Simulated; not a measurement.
**V_Na in NaGaSi2O6 (C2/c): charge-transition levels and formation energies**

Wanted: the transition levels of a vacancy in NaGaSi2O6 (C2/c), from a cell of 40 host atoms with 1 Na taken out.

Main program and level: unnamed code; place-levels on PBEsol runs: charge-transition levels and formation energies with image-charge correction and potential alignment at the atomic sites; PAW set soft_1.

This is a report of a sequence of runs, with most program output left out.

### 1. Set-up

The cell holds 39 atoms: 3 Na, 4 Ga, 8 Si and 24 O. Its edges and angles: a = 6.483 Å, b = 6.483 Å, c = 10.578 Å, α = 103.0°, β = 103.0°, γ = 84.5°. It derives from NaGaSi2O6 (space group C2/c). Nearest the centre at fractional (0.300, 0.700, 0.625): O36 at 2.38 Å, O37 at 2.38 Å, O14 at 2.40 Å, O32 at 2.40 Å, O31 at 2.43 Å, O30 at 2.43 Å, O29 at 2.78 Å, O9 at 2.78 Å.

Screening for the image-charge correction: ε∞ = (3.09, 3.09, 3.12), ε0 = principal values (7.90, 7.97, 8.48), computed on the host (DFPT, PBEsol).

The cell's shortest repeat is 6.5 Å.

### 2. The runs of each charge state

Levels follow from differences of total energies between charge states, each relaxed by itself.

The atoms start from small random displacements, which break the site symmetry. Forces are taken at the zone centre alone. The cell holds 1 electron more than the neutral one, with a uniform background that keeps it neutral on the whole.

The sampling was tested on the host first: at the k-points planned (1x1x1 Gamma-centred) its energy lies 0.008 eV an atom from the dense-mesh value, under the bound of 0.02 eV set for this test; that bounds the host's error, not the defect's.

One state's input; the others differ in charge, spin, start and seed, and in occupations where the table says so.

Contents of qm1.relax/input.yaml:

```yaml
crystal:
  lattice:
    - [4.79943929, -4.35896813, 0.00807315]
    - [4.79943929, 4.35896813, 0.00807315]
    - [-3.23626607, 0.0, 10.07128262]
  atoms:
    - { symbol: Na, position: [0.30018337, 0.69981663, 0.125] }
    - { symbol: Na, position: [0.69981663, 0.30018337, 0.375] }
    - { symbol: Ga, position: [0.90211284, 0.09788716, 0.125] }
    - { symbol: Ga, position: [0.09788716, 0.90211284, 0.375] }
    - { symbol: Si, position: [0.19917918, 0.38228882, 0.3652136] }
    - { symbol: Si, position: [0.80082082, 0.61771118, 0.1347864] }
    - { symbol: Si, position: [0.61771118, 0.80082082, 0.3847864] }
    - { symbol: Si, position: [0.38228882, 0.19917918, 0.1152136] }
    - { symbol: O, position: [0.63681277, 0.6568296, 0.49683284] }
    - { symbol: O, position: [0.3431704, 0.36318723, 0.25316716] }
    - { symbol: O, position: [0.36318723, 0.3431704, 0.00316716] }
    - { symbol: O, position: [0.6568296, 0.63681277, 0.24683284] }
    - { symbol: O, position: [0.38170265, 0.90166666, 0.34878119] }
    - { symbol: O, position: [0.09833334, 0.61829735, 0.40121881] }
    - { symbol: O, position: [0.61829735, 0.09833334, 0.15121881] }
    - { symbol: O, position: [0.90166666, 0.38170265, 0.09878119] }
    - { symbol: O, position: [0.96745061, 0.81010231, 0.18320698] }
    - { symbol: O, position: [0.18989769, 0.03254939, 0.06679302] }
    - { symbol: O, position: [0.03254939, 0.18989769, 0.31679302] }
    - { symbol: O, position: [0.81010231, 0.96745061, 0.43320698] }
    - { symbol: Na, position: [0.69981663, 0.30018337, 0.875] }
    - { symbol: Ga, position: [0.90211284, 0.09788716, 0.625] }
    - { symbol: Ga, position: [0.09788716, 0.90211284, 0.875] }
    - { symbol: Si, position: [0.19917918, 0.38228882, 0.8652136] }
    - { symbol: Si, position: [0.80082082, 0.61771118, 0.6347864] }
    - { symbol: Si, position: [0.61771118, 0.80082082, 0.8847864] }
    - { symbol: Si, position: [0.38228882, 0.19917918, 0.6152136] }
    - { symbol: O, position: [0.63681277, 0.6568296, 0.99683284] }
    - { symbol: O, position: [0.3431704, 0.36318723, 0.75316716] }
    - { symbol: O, position: [0.36318723, 0.3431704, 0.50316716] }
    - { symbol: O, position: [0.6568296, 0.63681277, 0.74683284] }
    - { symbol: O, position: [0.38170265, 0.90166666, 0.84878119] }
    - { symbol: O, position: [0.09833334, 0.61829735, 0.90121881] }
    - { symbol: O, position: [0.61829735, 0.09833334, 0.65121881] }
    - { symbol: O, position: [0.90166666, 0.38170265, 0.59878119] }
    - { symbol: O, position: [0.96745061, 0.81010231, 0.68320698] }
    - { symbol: O, position: [0.18989769, 0.03254939, 0.56679302] }
    - { symbol: O, position: [0.03254939, 0.18989769, 0.81679302] }
    - { symbol: O, position: [0.81010231, 0.96745061, 0.93320698] }
  host:
    repeats: [1, 1, 2]
    atoms:
      - { symbol: Na, position: [0.30018337, 0.69981663, 0.25] }
      - { symbol: Na, position: [0.69981663, 0.30018337, 0.75] }
      # ... 18 more atoms of the perfect host
total_charge: -1
basis:
  ecutwfc: 420
  xc_grid: 2
hamiltonian:
  xc: pbesol
  pseudopotentials: { kind: paw, paw: { folder: soft_1 }, xc_functional: pbe }
kpoints:
  mp_grid: { grid: [1, 1, 1] }
scf:
  occupations: { method: fixed }
  max_iter: 60
output:
  forces: true
  charged_corrections:
    epsilon: [3.09, 3.09, 3.12]
    static_epsilon: [[8.29, 0.0, -0.27], [0.0, 7.97, 0.0], [-0.27, 0.0, 8.09]]
    defect_position: [0.300183, 0.699817, 0.625]
relax:
  f_tol: 0.02
  max_steps: 80
  random_displacement: { seed: 9089 }
checkpoint:
  write: "../qm1.relax.run"
  compress: false
  write_wavefunctions: true
  write_every: 100000
```

On the command line:

```console
> dft run input.yaml --threads 4 --pin off --max-ram 15073MiB --backend cpu --events-out ev --progress --plain --runs-dir out
```

The run of this state that the levels use, under PBEsol:

Contents of qm1.point/input.yaml:

```yaml
crystal:
  checkpoint: "../qm1.relax.run"
  host: checkpoint
total_charge: -1
basis:
  ecutwfc: 420
  xc_grid: 2
hamiltonian:
  xc: pbesol
  pseudopotentials: { kind: paw, paw: { folder: soft_1 }, xc_functional: pbe }
kpoints:
  mp_grid: { grid: [1, 1, 1] }
scf:
  occupations: { method: fermi_dirac, width: 0.01 }
  max_iter: 60
output:
  forces: true
  eigenvalues: true
  charged_corrections:
    epsilon: [3.09, 3.09, 3.12]
    static_epsilon: [[8.29, 0.0, -0.27], [0.0, 7.97, 0.0], [-0.27, 0.0, 8.09]]
    defect_position: [0.300183, 0.699817, 0.625]
  eigenstates: { localisation: true }
  populations: true
  band_densities: [{ bands: [v1, v1] }, { bands: [c1, c1] }]
  write_density: true
  write_potential: true
  volumetric_format: npy
  elf: true
checkpoint:
  read: "../qm1.relax.run"
  write: "../qm1.point.run"
  compress: false
  write_wavefunctions: false
  write_every: 100000
```

Relaxations under PBEsol at the zone centre alone; times on 4 threads of Arm Neoverse V1, shared host:

```
charge  moment (μB)  occupations        outcome  steps  largest displacement against the far atoms (Å)   time
    −1            0        fixed      converged      6                                            0.11   11 s
     0            1        fixed  not converged      1                                               -   29 s
     0            1  fermi-dirac      converged      7                                            0.13   40 s
    +1            0        fixed  not converged      -                                               -  6.5 s
    +1            0  fermi-dirac      converged      6                                            0.15   22 s
    +1            2        fixed  not converged      -                                               -   17 s
    +1            2  fermi-dirac      converged      7                                            0.13   39 s
```

Single points under PBEsol at the zone centre alone; times on 4 threads of Arm Neoverse V1, shared host:

```
charge  moment (μB)  occupations    outcome   time
    −1            0  fermi-dirac  converged  2.6 s
     0            1  fermi-dirac  converged  7.5 s
    +1            0  fermi-dirac  converged    2 s
    +1            2  fermi-dirac  converged  7.3 s
```

Distances (Å) from the ideal centre to the nearest atoms after relaxation with PBEsol:

```
charge  moment (μB)      1.      2.      3.      4.      5.      6.
    −1            0  O 2.43  O 2.44  O 2.48  O 2.48  O 2.51  O 2.51
     0            1  O 2.42  O 2.42  O 2.44  O 2.46  O 2.52  O 2.54
    +1            0  O 2.40  O 2.41  O 2.44  O 2.45  O 2.55  O 2.55
    +1            2  O 2.42  O 2.42  O 2.43  O 2.44  O 2.53  O 2.53
```

### 3. Levels against the band edges, PBEsol, the zone centre alone

A charged cell interacts with its images and the background, and its potential has another zero than the host's. place-levels removes the first by a point-charge model, screened by the static dielectric constant since the ions have relaxed around the charge, and the second by comparing potentials at atoms far from the defect.

The host is a run of the defect-free crystal in the same cutoffs, grids and k-points, so that basis and sampling errors cancel in part in the differences. The host is run in a cell of 20 atoms on a matching mesh. Its band edges are searched through the zone by a band path, so the gap is smaller than, or equal to, that on the mesh. Chemical potentials are energies per atom of Na (bcc), run with the same functional and cutoff.

Contents of levels.point.yaml:

```yaml
host:
  run: host.point.run
states: [qm1.point.run, q0_M1.point.run, qp1.point.run, qp1_M2.point.run]
geometry_from:
  qm1.point.run: qm1.relax.run
  q0_M1.point.run: q0_M1.relax_smeared.run
  qp1.point.run: qp1.relax_smeared.run
  qp1_M2.point.run: qp1_M2.relax_smeared.run
  host.point.run: host.relax.run
chemical_potentials:
  Na:
    energy: -1475.868459
    dataset: <sha256 of the dataset>
epsilon: [3.09, 3.09, 3.12]
static_epsilon:
  - [8.29, 0.0, -0.27]
  - [0.0, 7.97, 0.0]
  - [-0.27, 0.0, 8.09]
vertical:
  - { from: qm1.point.run, to: qm1.point_neutral.run }
  - { from: qp1.point.run, to: qp1.point_neutral.run }
  - { from: qp1_M2.point.run, to: qp1_M2.point_neutral.run }
```

On the command line:

```console
> dft place-levels levels.point.yaml -- --threads 4 --pin off --max-ram 15073MiB
```

The job ended after 0.4 s (4 threads of Arm Neoverse V1, shared host).

Under PBEsol the gap is 4.43 eV, (+1/0) 0.00 (with band filling), (0/−1) 0.32 eV.

Levels between the charges placed, in eV above the valence top:

```
        gap (eV)  (+1/0)  (0/−1)
PBEsol      4.43    0.00    0.32
```

Corrections by state:

```
charge  moment (μB)  image terms and alignment (eV)  band filling (eV)                               ε used  over the lowest of its charge, as the program ranks them, band filling apart (eV)
    +1          2.0                          -0.463             -0.033  principal values (7.90, 7.97, 8.48)                                                                              0.000
     0          1.0                           0.000                  -                                    -                                                                              0.000
    −1          0.0                           0.703                  -  principal values (7.90, 7.97, 8.48)                                                                              0.000
    +1          0.0                          -0.552                  -  principal values (7.90, 7.97, 8.48)                                                                              0.065
```

The charged structures listed were also run neutral, and place-levels reads from each pair, by the potential or the spins, how wide the charge is by which they differ; that can be the carrier of either run.

```
charge  rms radius (Å)  spread where it is widest against the cell (Å)  wide from (Å)  reading
    +1             5.0                                            4.03           1.75     wide
    −1             4.8                                            2.56           1.09     wide
```

The neutral runs of these pairs need not share the spin of the lowest neutral state, and very wide values only mean spread over the cell.

From the program's caveats on the states, each cut to its opening words:

- charge +1 (2 μB): it parts from the run at its places by a charge that spreads by about 4 Å along one vector (1.7 Å or more is wide), by its potential at epsilon [3.09, 3.09, [...]
- charge +1 (2 μB), 0 (1 μB), −1, +1: its only k-point is the zone centre, where a defect's energies can be off by tenths of an eV or more
- charge +1 (2 μB): a band-filling correction moves a carrier to the host's band edge, which changes its energy by -0.033 eV
- charge +1 (2 μB): the far atoms show a dipole or second moment of the defect's charge, for which the correction takes or leaves out 0.125 eV: further moments aren't read, and [...]
- charge +1 (2 μB): its displacements don't fall off away from the defect: farther atoms stand 0.01 Å off the host's places
- charge 0 (1 μB): its alignment with the host at atomic sites is doubtful: the mean over the far sites moves by -0.0729 eV from their farther parts to their nearer, more than [...]
- charge −1: it parts from the run at its places by a charge that spreads by about 2.6 Å along one vector (1.1 Å or more is wide), by its potential at epsilon [3.09, 3.09, [...]
- charge −1: its alignment with the host at atomic sites is doubtful: the mean over the far sites moves by -0.0918 eV from their farther parts to their nearer, more than [...]
- charge −1: the far atoms show a dipole or second moment of the defect's charge, for which the correction takes or leaves out 0.072 eV: further moments aren't read, and [...]
- charge −1: its displacements don't fall off away from the defect: farther atoms stand 0.019 Å off the host's places
- charge +1: it parts from the run at its places by a charge that spreads by about 4.9 Å along one vector (1.7 Å or more is wide), by its potential at epsilon [3.09, 3.09, [...]
- charge +1: the far atoms show a dipole or second moment of the defect's charge, for which the correction takes or leaves out 0.19 eV: further moments aren't read, and the [...]
- charge +1: its displacements don't fall off away from the defect: farther atoms stand 0.012 Å off the host's places

Chemical potentials of the elements' reference phases, run alike. Formation energies (elemental references), with the Fermi level at the valence top and at the conduction bottom (gap 4.43 eV):

```
charge  at valence top (eV)  at conduction bottom (eV)  correction included (eV)
    +1                 4.97                       9.40                     -0.50
     0                 4.97                       4.97                      0.00
    −1                 5.29                       0.86                      0.70
```

Fermi level (eV), lowest formation energy (eV) and a bar from the least value:
```
     0.00       4.97 ##############################
     0.40       4.89 #############################
     0.80       4.49 ##########################
     1.21       4.08 ########################
     1.61       3.68 #####################
     2.01       3.28 ##################
     2.42       2.87 ###############
     2.82       2.47 ############
     3.22       2.07 #########
     3.63       1.67 ######
     4.03       1.26 ###
     4.43       0.86
```

### 4. place-levels, PBEsol, cutoff 250

Contents of qm1.s0/input.yaml:

```yaml
crystal:
  checkpoint: "../qm1.relax.run"
  host: checkpoint
total_charge: -1
basis:
  ecutwfc: 250
  xc_grid: 2
hamiltonian:
  xc: pbesol
  pseudopotentials: { kind: paw, paw: { folder: soft_1 }, xc_functional: pbe }
kpoints:
  mp_grid: { grid: [1, 1, 1] }
scf:
  occupations: { method: fermi_dirac, width: 0.01 }
  max_iter: 60
output:
  forces: true
  eigenvalues: true
  charged_corrections:
    epsilon: [3.09, 3.09, 3.12]
    static_epsilon: [[8.29, 0.0, -0.27], [0.0, 7.97, 0.0], [-0.27, 0.0, 8.09]]
    defect_position: [0.300183, 0.699817, 0.625]
checkpoint:
  write: "../qm1.s0.run"
  compress: false
  write_wavefunctions: false
  write_every: 100000
```

Wall time 2.2 s (4 threads); peak memory 0.41 GiB.

Contents of levels.s0.yaml:

```yaml
host:
  run: host.s0.run
states: [qm1.s0.run, q0_M1.s0.run, qp1.s0.run, qp1_M2.s0.run]
geometry_from:
  qm1.s0.run: qm1.relax.run
  q0_M1.s0.run: q0_M1.relax_smeared.run
  qp1.s0.run: qp1.relax_smeared.run
  qp1_M2.s0.run: qp1_M2.relax_smeared.run
  host.s0.run: host.relax.run
```

On the command line:

```console
> dft place-levels levels.s0.yaml -- --threads 4 --pin off --max-ram 15073MiB
```

Run time: 0.23 s. Hardware: 4 threads.

Under PBEsol the gap is 4.30 eV, (+1/0) 0.00 (with band filling), (0/−1) 0.35 eV; the stage before (PBEsol) gave a gap of 4.43 eV and levels within 0.03 eV of these.

### 5. Levels against the band edges, PBEsol, cutoff 300

qm1.s1/input.yaml, as its differences from qm1.s0/input.yaml of step 4:

```diff
@@ -5,3 +5,3 @@
 basis:
-  ecutwfc: 250
+  ecutwfc: 300
   xc_grid: 2
@@ -23,3 +23,3 @@
 checkpoint:
-  write: "../qm1.s0.run"
+  write: "../qm1.s1.run"
   compress: false
```

Elapsed: 2.5 s, on 4 threads; peak memory 0.45 GiB; 8.2 s of CPU time.

Contents of levels.s1.yaml:

```yaml
host:
  run: host.s1.run
states: [qm1.s1.run, q0_M1.s1.run, qp1.s1.run, qp1_M2.s1.run]
geometry_from:
  qm1.s1.run: qm1.relax.run
  q0_M1.s1.run: q0_M1.relax_smeared.run
  qp1.s1.run: qp1.relax_smeared.run
  qp1_M2.s1.run: qp1_M2.relax_smeared.run
  host.s1.run: host.relax.run
```

On the command line:

```console
> dft place-levels levels.s1.yaml -- --threads 4 --pin off --max-ram 15073MiB
```

It took 0.23 s on 4 threads.

Under PBEsol the gap is 4.39 eV, (+1/0) 0.00 (with band filling), (0/−1) 0.33 eV; the stage before (PBEsol) gave a gap of 4.30 eV and levels within 0.02 eV of these.

### 6. Levels against the band edges, PBEsol, cutoff 350

qm1.s2/input.yaml, as its differences from qm1.s1/input.yaml of step 5:

```diff
@@ -5,3 +5,3 @@
 basis:
-  ecutwfc: 300
+  ecutwfc: 350
   xc_grid: 2
@@ -23,3 +23,3 @@
 checkpoint:
-  write: "../qm1.s1.run"
+  write: "../qm1.s2.run"
   compress: false
```

It took 3 s on 4 threads; peak memory 0.49 GiB; 9.9 s of CPU time.

Contents of levels.s2.yaml:

```yaml
host:
  run: host.s2.run
states: [qm1.s2.run, q0_M1.s2.run, qp1.s2.run, qp1_M2.s2.run]
geometry_from:
  qm1.s2.run: qm1.relax.run
  q0_M1.s2.run: q0_M1.relax_smeared.run
  qp1.s2.run: qp1.relax_smeared.run
  qp1_M2.s2.run: qp1_M2.relax_smeared.run
  host.s2.run: host.relax.run
```

On the command line:

```console
> dft place-levels levels.s2.yaml -- --threads 4 --pin off --max-ram 15073MiB
```

Run time: 0.22 s. Hardware: 4 threads.

Under PBEsol the gap is 4.42 eV, (+1/0) 0.00 (with band filling), (0/−1) 0.32 eV; the stage before (PBEsol) gave a gap of 4.39 eV and levels within 0.01 eV of these.

(Part 1 of 2 ends here.)

[Logs are printed without paths, hosts, clocks, repeated set-up lines and the standing remarks that a program may print on its own settings, such as how far it seeks lower states.]

[Hosts, paths, dates, database ids (printed as entryN), source tags and the programs' standing remarks are cut or masked in the printed files.]

[Where a table of states has a column of steps, it counts the stored structures, which are thinned; the runs took as many ionic steps or more.]

[A defect's name tells the site on which it was built; relaxed atoms can leave that site.]

[For some hosts the program warned that the k-mesh of the response run may be too coarse for force constants and the static dielectric constant; such warnings are not shown here.]
